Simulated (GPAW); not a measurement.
# How NaScSe2 absorbs and reflects light

Aim: the dielectric function of NaScSe2, and the optical constants that follow from it.

Calculated with GPAW 26.7.0; DFT, LDA, plane-wave PAW (GPAW data sets), scalar-relativistic, RPA, optical limit.

### 1. Set-up

Symmetry: R-3m, No. 166, trigonal system. Conventional cell: a = 3.919 Å, b = 3.919 Å, c = 20.708 Å, α = 90.00°, β = 90.00°, γ = 120.00°. Se has 3 Sc at 2.72 Å and 3 Na at 2.98 Å nearest. Nearest to Sc lie 6 Se at 2.72 Å. Na has 6 Se at 2.98 Å nearest. Farther neighbours and most contacts between anions are not listed.

As a file:

```cif
data_structure
_symmetry_space_group_name_H-M 'R-3m:H'
_symmetry_Int_Tables_number 166
_cell_length_a 3.9191
_cell_length_b 3.9191
_cell_length_c 20.7080
_cell_angle_alpha 90.000
_cell_angle_beta 90.000
_cell_angle_gamma 120.000
_cell_volume 275.45
loop_
_atom_site_label
_atom_site_type_symbol
_atom_site_symmetry_multiplicity
_atom_site_Wyckoff_symbol
_atom_site_fract_x
_atom_site_fract_y
_atom_site_fract_z
_atom_site_occupancy
Se1 Se 6 c 0.00000 0.00000 0.76042 1
Sc1 Sc 3 b 0.66667 0.33333 0.83333 1
Na1 Na 3 a 0.00000 0.00000 0.00000 1
```

### 2. Ground state

The self-consistent density comes first; it also tells whether there is a gap, which decides the occupations and the need for a Drude term.

This step: DFT, LDA, plane-wave PAW (GPAW data sets), scalar-relativistic, ground state (GPAW 26.7.0).

Input file gs.py:

```python
from ase import Atoms
from ase.dft.bandgap import bandgap
from gpaw import GPAW, PW, FermiDirac

atoms = Atoms(['Se', 'Se', 'Sc', 'Na'],
              cell=[[1.959549965388, 1.131346700007, 6.902670000000],
                    [-1.959549965388, 1.131346700007, 6.902670000000],
                    [0.000000000000, -2.262693400014, 6.902670000000]],
              scaled_positions=[[0.760420000000, 0.760420000000, 0.760420000000],
                                [0.239580000000, 0.239580000000, 0.239580000000],
                                [0.500000000000, 0.500000000000, 0.500000000000],
                                [0.000000000000, 0.000000000000, 0.000000000000]],
              pbc=[True, True, True])
atoms.calc = GPAW(mode=PW(400), xc='LDA', kpts={'size': (7, 7, 7), 'gamma': True},
                  occupations=FermiDirac(0.05), maxiter=150, txt='gs.txt')
print('energy (eV)', atoms.get_potential_energy())
print('Fermi level (eV)', atoms.calc.get_fermi_level())
print('valence electrons', atoms.calc.get_number_of_electrons())
print('gap (eV)', bandgap(atoms.calc, output=None)[0])
print('direct gap (eV)', bandgap(atoms.calc, direct=True, output=None)[0])
atoms.calc.write('gs.gpw')
```

Started as:

```console
OMP_NUM_THREADS=1 python gs.py
```

Numbers of over 12 decimals in the logs are rounded to 6 here.

The program printed:

```text
__  _  _
 | _ |_)|_||  |
 |__||  | ||/\| - 26.7.0

Versions:
  Python: 3.12.14
  ASE:    3.29.0
  Numpy:  2.5.5
  Scipy:  1.18.1
  Libxc:  7.0.0

Input parameters:
  mode=PW(ecut=400.0),
  kpts=MonkhorstPack(size=(7, 7, 7), gamma=True),
  maxiter=150,
  occupations=Occupations(name='fermi-dirac', width=0.05, fixmagmom=False),
  xc=XC(name='LDA')

Diagonalizing LCAO Hamiltonian
Converting LCAO to pw mode

       Se

       Sc

       Se

       Na

Atoms  # Å, Bohr magnetons
|   | symbol |         x |         y |         z |    initial magnetic moments |
| 0 |     Se | -0.000000 |  0.000000 | 15.746785 | ( 0.0000,  0.0000,  0.0000) |
| 1 |     Se |  0.000000 | -0.000000 |  4.961225 | ( 0.0000,  0.0000,  0.0000) |
| 2 |     Sc |  0.000000 |  0.000000 | 10.354005 | ( 0.0000,  0.0000,  0.0000) |
| 3 |     Na |  0.000000 |  0.000000 |  0.000000 | ( 0.0000,  0.0000,  0.0000) |

Unit cell  # Å
| periodic |         x |         y |        z |  lengths |    angles |
|      yes |  1.959550 |  1.131347 | 6.902670 | 7.264065 | 31.299905 |
|      yes | -1.959550 |  1.131347 | 6.902670 | 7.264065 | 31.299905 |
|      yes |  0.000000 | -2.262693 | 6.902670 | 7.264065 | 31.299905 |

Number of symmetries: 12
Symmetry operations  # r_c * U_cc + t_c -> r_c
|    | kind |            matrix            |
|  0 |  E   |  1, 0, 0,  0, 1, 0,  0, 0, 1 |
|  1 |  σ   |  1, 0, 0,  0, 0, 1,  0, 1, 0 |
|  2 |  σ   |  0, 1, 0,  1, 0, 0,  0, 0, 1 |
|  3 |  C3  |  0, 1, 0,  0, 0, 1,  1, 0, 0 |
|  4 |  C3  |  0, 0, 1,  1, 0, 0,  0, 1, 0 |
|  5 |  σ   |  0, 0, 1,  0, 1, 0,  1, 0, 0 |
|  6 |  C2  |  0, 0,-1,  0,-1, 0, -1, 0, 0 |
|  7 |  S6  |  0, 0,-1, -1, 0, 0,  0,-1, 0 |
|  8 |  S6  |  0,-1, 0,  0, 0,-1, -1, 0, 0 |
|  9 |  C2  |  0,-1, 0, -1, 0, 0,  0, 0,-1 |
| 10 |  C2  | -1, 0, 0,  0, 0,-1,  0,-1, 0 |
| 11 |  i   | -1, 0, 0,  0,-1, 0,  0, 0,-1 |

BZ-sampling:
  Number of BZ points: 343
  Number of IBZ points: 44

  Monkhorst-Pack size: [7, 7, 7]
  Monkhorst-Pack shift: [0, 0, 0]

K-points  # in reciprocal-cell coordinates
|     |                                coordinates |     weight |
|   0 | (  0.00000000,   0.00000000,   0.00000000) | 0.00291545 |
|   1 | (  0.14285714,   0.00000000,  -0.14285714) | 0.01749271 |
|   2 | (  0.14285714,   0.00000000,   0.00000000) | 0.01749271 |
|   3 | (  0.14285714,   0.14285714,  -0.14285714) | 0.01749271 |
|   4 | (  0.14285714,   0.14285714,   0.00000000) | 0.01749271 |
|   5 | (  0.14285714,   0.14285714,   0.14285714) | 0.00583090 |
|   6 | (  0.28571429,  -0.14285714,  -0.14285714) | 0.01749271 |
|   7 | (  0.28571429,   0.00000000,  -0.28571429) | 0.01749271 |
|   8 | (  0.28571429,   0.00000000,  -0.14285714) | 0.03498542 |
|   9 | (  0.28571429,   0.00000000,   0.00000000) | 0.01749271 |
| ... |                                            |            |
|  43 | (  0.42857143,   0.42857143,   0.42857143) | 0.00583090 |

Plane wave coefficients: 1688
Cutoff: 400.0 eV

Spin-components: 1 (collinear spins)
Bands:           22
Projectors:      21
Spin-degeneracy: 2
Datatype:        complex128

Parallelization:
  kpt:    1
  domain: 1
  band:   1

Density:
  Valence electrons: 30.0
  Components: 1
  Grid points: [35 35 35]
  Charge: 0.0  # |e|

Potential:
  Grid points: [35 35 35]

species:
  Se:
    name:    Selenium
    id:
    Z:       34.0
    valence: 6
    core:    28
    charge:  0.0  # [|e|]
    compensation charges:
      type: gauss
      rc: 0.27  # [Å]
      lmax: 2
    cutoffs:
      filter: 1.77  # [Å]
      core: 2.67  # [Å]
    projectors
    | kind |    occ | energy [eV] | rcut [Å] |
    |   4s |  2.000 |     -17.472 |    0.847 |
    |   4p |  4.000 |      -6.656 |    1.005 |
    |    s |        |       9.739 |    0.847 |
    |    p |        |      20.555 |    1.005 |
    |    d |        |       0.000 |    0.847 |

    Using partial waves for Se as LCAO basis

  Sc:
    name:    Scandium
    id:
    Z:       21.0
    valence: 11
    core:    10
    charge:  0.0  # [|e|]
    compensation charges:
      type: gauss
      rc: 0.39  # [Å]
      lmax: 2
    cutoffs:
      filter: 2.14  # [Å]
      core: 1.08  # [Å]
    projectors
    | kind |    occ | energy [eV] | rcut [Å] |
    |   3s |  2.000 |     -54.706 |    1.228 |
    |   4s |  2.000 |      -4.292 |    1.228 |
    |   3p |  6.000 |     -33.568 |    1.281 |
    |   4p |  0.000 |      -1.520 |    1.281 |
    |   3d |  1.000 |      -3.425 |    1.196 |
    |    d |        |      23.786 |    1.196 |

    Using partial waves for Sc as LCAO basis

  Na:
    name:    Sodium
    id:
    Z:       11.0
    valence: 7
    core:    4
    charge:  0.0  # [|e|]
    compensation charges:
      type: gauss
      rc: 0.37  # [Å]
      lmax: 2
    cutoffs:
      filter: 2.17  # [Å]
      core: 2.59  # [Å]
    projectors
    | kind |    occ | energy [eV] | rcut [Å] |
    |   3s |  1.000 |      -2.819 |    1.201 |
    |   2p |  6.000 |     -28.826 |    1.217 |
    |   3p |  0.000 |      -0.774 |    1.217 |
    |    s |        |      24.392 |    1.201 |
    |    d |        |       0.000 |    1.238 |

    Using partial waves for Na as LCAO basis

Reference energy: -157174.684038  # eV

eigensolver:
  PPCG
  Converge bands: occupied
  niter=2

density mixing:
  MSR1-Mixer
  Pratt-step length: 0.05
  Maximum mixing coefficient: 0.75
  Old densities: 10
  SVD Regularization: 0.005
  Good broyden scale: 1.0
  Trust region scale: 1.0
  Backstep threshold: 4.0
  History deletion threshold: 6.0
  Fourier metric: weight=20.0, sigma=0.015

occupation numbers:
  Fermi-Dirac:
    width: 0.0500  # eV

poisson solver:
  ecut: 3200.0  # eV

xc functional:
  name: None

convergence criteria:
- Maximum [total energy] change in last 3 cyles: 0.0005 eV / valence electron
- Maximum integral of absolute [dens]ity change: 0.0001 electrons / valence electron
- Maximum integral of absolute [eigenst]ate change: 4e-08 eV^2 / valence electron
maximum number of iterations: 150

SCF iterations
|iter     |      energy | eigst |  dens |
|iter:   1||  -21.906713 | +0.02 |       |
|iter:   2||  -21.783028 | -1.83 | -1.16 |
|iter:   3||  -21.412418 | -1.31 | -1.21 |
|iter:   4||  -21.407050 | -2.15 | -1.68 |
|iter:   5||  -21.409359c| -2.87 | -2.02 |
|iter:   6||  -21.403538c| -3.33 | -2.17 |
|iter:   7||  -21.403550c| -4.12 | -3.19 |
|iter:   8||  -21.403551c| -5.77 | -3.74 |
|iter:   9||  -21.403551c| -6.70 | -4.50c|
|iter:  10||  -21.403551c| -7.34 | -5.11c|
|iter:  11||  -21.403551c| -7.80c| -5.81c|

Converged in 11 steps
SCF loop duration: 91.845 s (8.350 s/step)
Energy contributions relative to reference atoms: (reference = -157174.684038)

Energy contributions:
  Kinetic:          21.309626
  Coulomb:         -22.467838
  Zero:             -0.006921
  External:          0.000000
  Xc:              -20.238418
  Entropy:          -0.000000
  Spinorbit:         0.000000
  ----------------------------
  Free energy:     -21.403552
  Extrapolated:    -21.403551

dipole moment: (-0.000000, -0.000000, -19.505103)  # |e|*Ang

Fermi level: 4.559
Eigenvalues  # (at kpt = [0.000, 0.000, 0.000])
| band index |      eig [eV] | occ [0-2] |
|          0 |       -45.076 |     2.000 |
|        ... |               |           |
|          7 |        -8.677 |     2.000 |
|          8 |        -7.810 |     2.000 |
|          9 |        -0.122 |     2.000 |
|         10 |         2.224 |     2.000 |
|         11 |         2.224 |     2.000 |
|         12 |         3.532 |     2.000 |
|         13 |         3.981 |     2.000 |
|         14 |         3.981 |     2.000 |
|         15 |         5.802 |     0.000 |
|         16 |         5.802 |     0.000 |
|         17 |         6.007 |     0.000 |
|         18 |         7.184 |     0.000 |
|         19 |         7.906 |     0.000 |
|         20 |         7.906 |     0.000 |
|         21 |         8.647 |     0.000 |

Gap: 1.178 eV
Transition (v -> c):
  (s=0, k=0, n=14, [0.00, 0.00, 0.00]) -> (s=0, k=39, n=15, [0.43, 0.43, -0.14])
Direct/indirect transitions are different
Direct gap: 1.821 eV
Transition at: (s=0, k=0, n=14, [0.00, 0.00, 0.00])

--- standard output ---
energy (eV) -21.403551
Fermi level (eV) 4.558835
valence electrons 30.0
gap (eV) 1.178255
direct gap (eV) 1.820960
```

Elapsed: 97 s, on 1 thread of Arm Neoverse V1, shared host; peak memory 0.23 GiB.

This step gave:

* energy: -21.40 eV
* Fermi energy: 4.559 eV
* gap on the k-mesh: 1.178 eV
* direct gap on the mesh: 1.821 eV
* electrons: 30

There is a gap, 1.18 eV on this mesh (points off the mesh can give less), so no carriers' term is needed.

### 3. Bands for the response

The response needs many more empty bands than the density does.

This step: DFT, LDA, plane-wave PAW (GPAW data sets), scalar-relativistic, bands at fixed density (GPAW 26.7.0).

Input file nscf.py:

```python
from ase.dft.bandgap import bandgap
from gpaw import GPAW, FermiDirac

calc = GPAW('gs.gpw').fixed_density(kpts={'size': (10, 10, 10), 'gamma': True}, nbands=65, convergence={'bands': 59},
                                    occupations=FermiDirac(0.001), txt='nscf.txt')
print('gap (eV)', bandgap(calc, output=None)[0])
print('direct gap (eV)', bandgap(calc, direct=True, output=None)[0])
print('top band over the Fermi level (eV)', min(calc.get_eigenvalues(kpt=k)[58] for k in range(len(calc.get_ibz_k_points()))) - calc.get_fermi_level())
calc.write('full.gpw', mode='all')
```

Started as:

```console
OMP_NUM_THREADS=1 python nscf.py
```

The program printed:

```text
Diagonalizing LCAO Hamiltonian
Converting LCAO to pw mode
convergence criteria:
- Maximum integral of absolute [eigenst]ate change: 4e-08 eV^2 / valence electron
maximum number of iterations: 150

SCF iterations
|iter     |      energy | eigst |  dens |
|iter:   1||             | +3.72 |       |
|iter:   2||             | +2.43 |       |
|iter:   3||             | +1.50 |       |
|iter:   4||             | +0.54 |       |
|iter:   5||             | -0.23 |       |
|iter:   6||             | -0.97 |       |
|iter:   7||             | -1.60 |       |
|iter:   8||             | -2.23 |       |
|iter:   9||             | -2.95 |       |
|iter:  10||             | -3.64 |       |
|iter:  11||             | -4.30 |       |
|iter:  12||             | -5.02 |       |
|iter:  13||             | -5.67 |       |
|iter:  14||             | -6.22 |       |
|iter:  15||             | -6.65 |       |
|iter:  16||             | -7.03 |       |
|iter:  17||             | -7.45c|       |
SCF steps: 17
  __  _  _
 | _ |_)|_||  |
 |__||  | ||/\| - 26.7.0

Versions:
  Python: 3.12.14
  ASE:    3.29.0
  Numpy:  2.5.5
  Scipy:  1.18.1
  Libxc:  7.0.0

Input parameters:
  mode=PW(ecut=400.0),
  convergence={'bands': 59},
  gpts=array([35, 35, 35]),
  kpts=MonkhorstPack(size=(10, 10, 10), gamma=True),
  maxiter=150,
  nbands=65,
  occupations=Occupations(name='fermi-dirac', width=0.001, fixmagmom=False),
  parallel={},
  xc=XC(name='LDA')

--- standard output ---
gap (eV) 1.150973
direct gap (eV) 1.820960
top band over the Fermi level (eV) 27.140690
```

Elapsed: 17 min, on 1 thread; peak memory 0.46 GiB.

This step gave:

* gap on the k-mesh: 1.151 eV

(Continued in part 2 of 2.)

[Machine, clock and banner lines and Python warnings are left out of the logs.]

[Logs are printed without paths, hosts, clocks, repeated set-up lines and the standing remarks that a program may print on its own settings, such as how far it seeks lower states.]

[Hosts, paths, dates, database ids (printed as entryN), source tags and the programs' standing remarks are cut or masked in the printed files.]
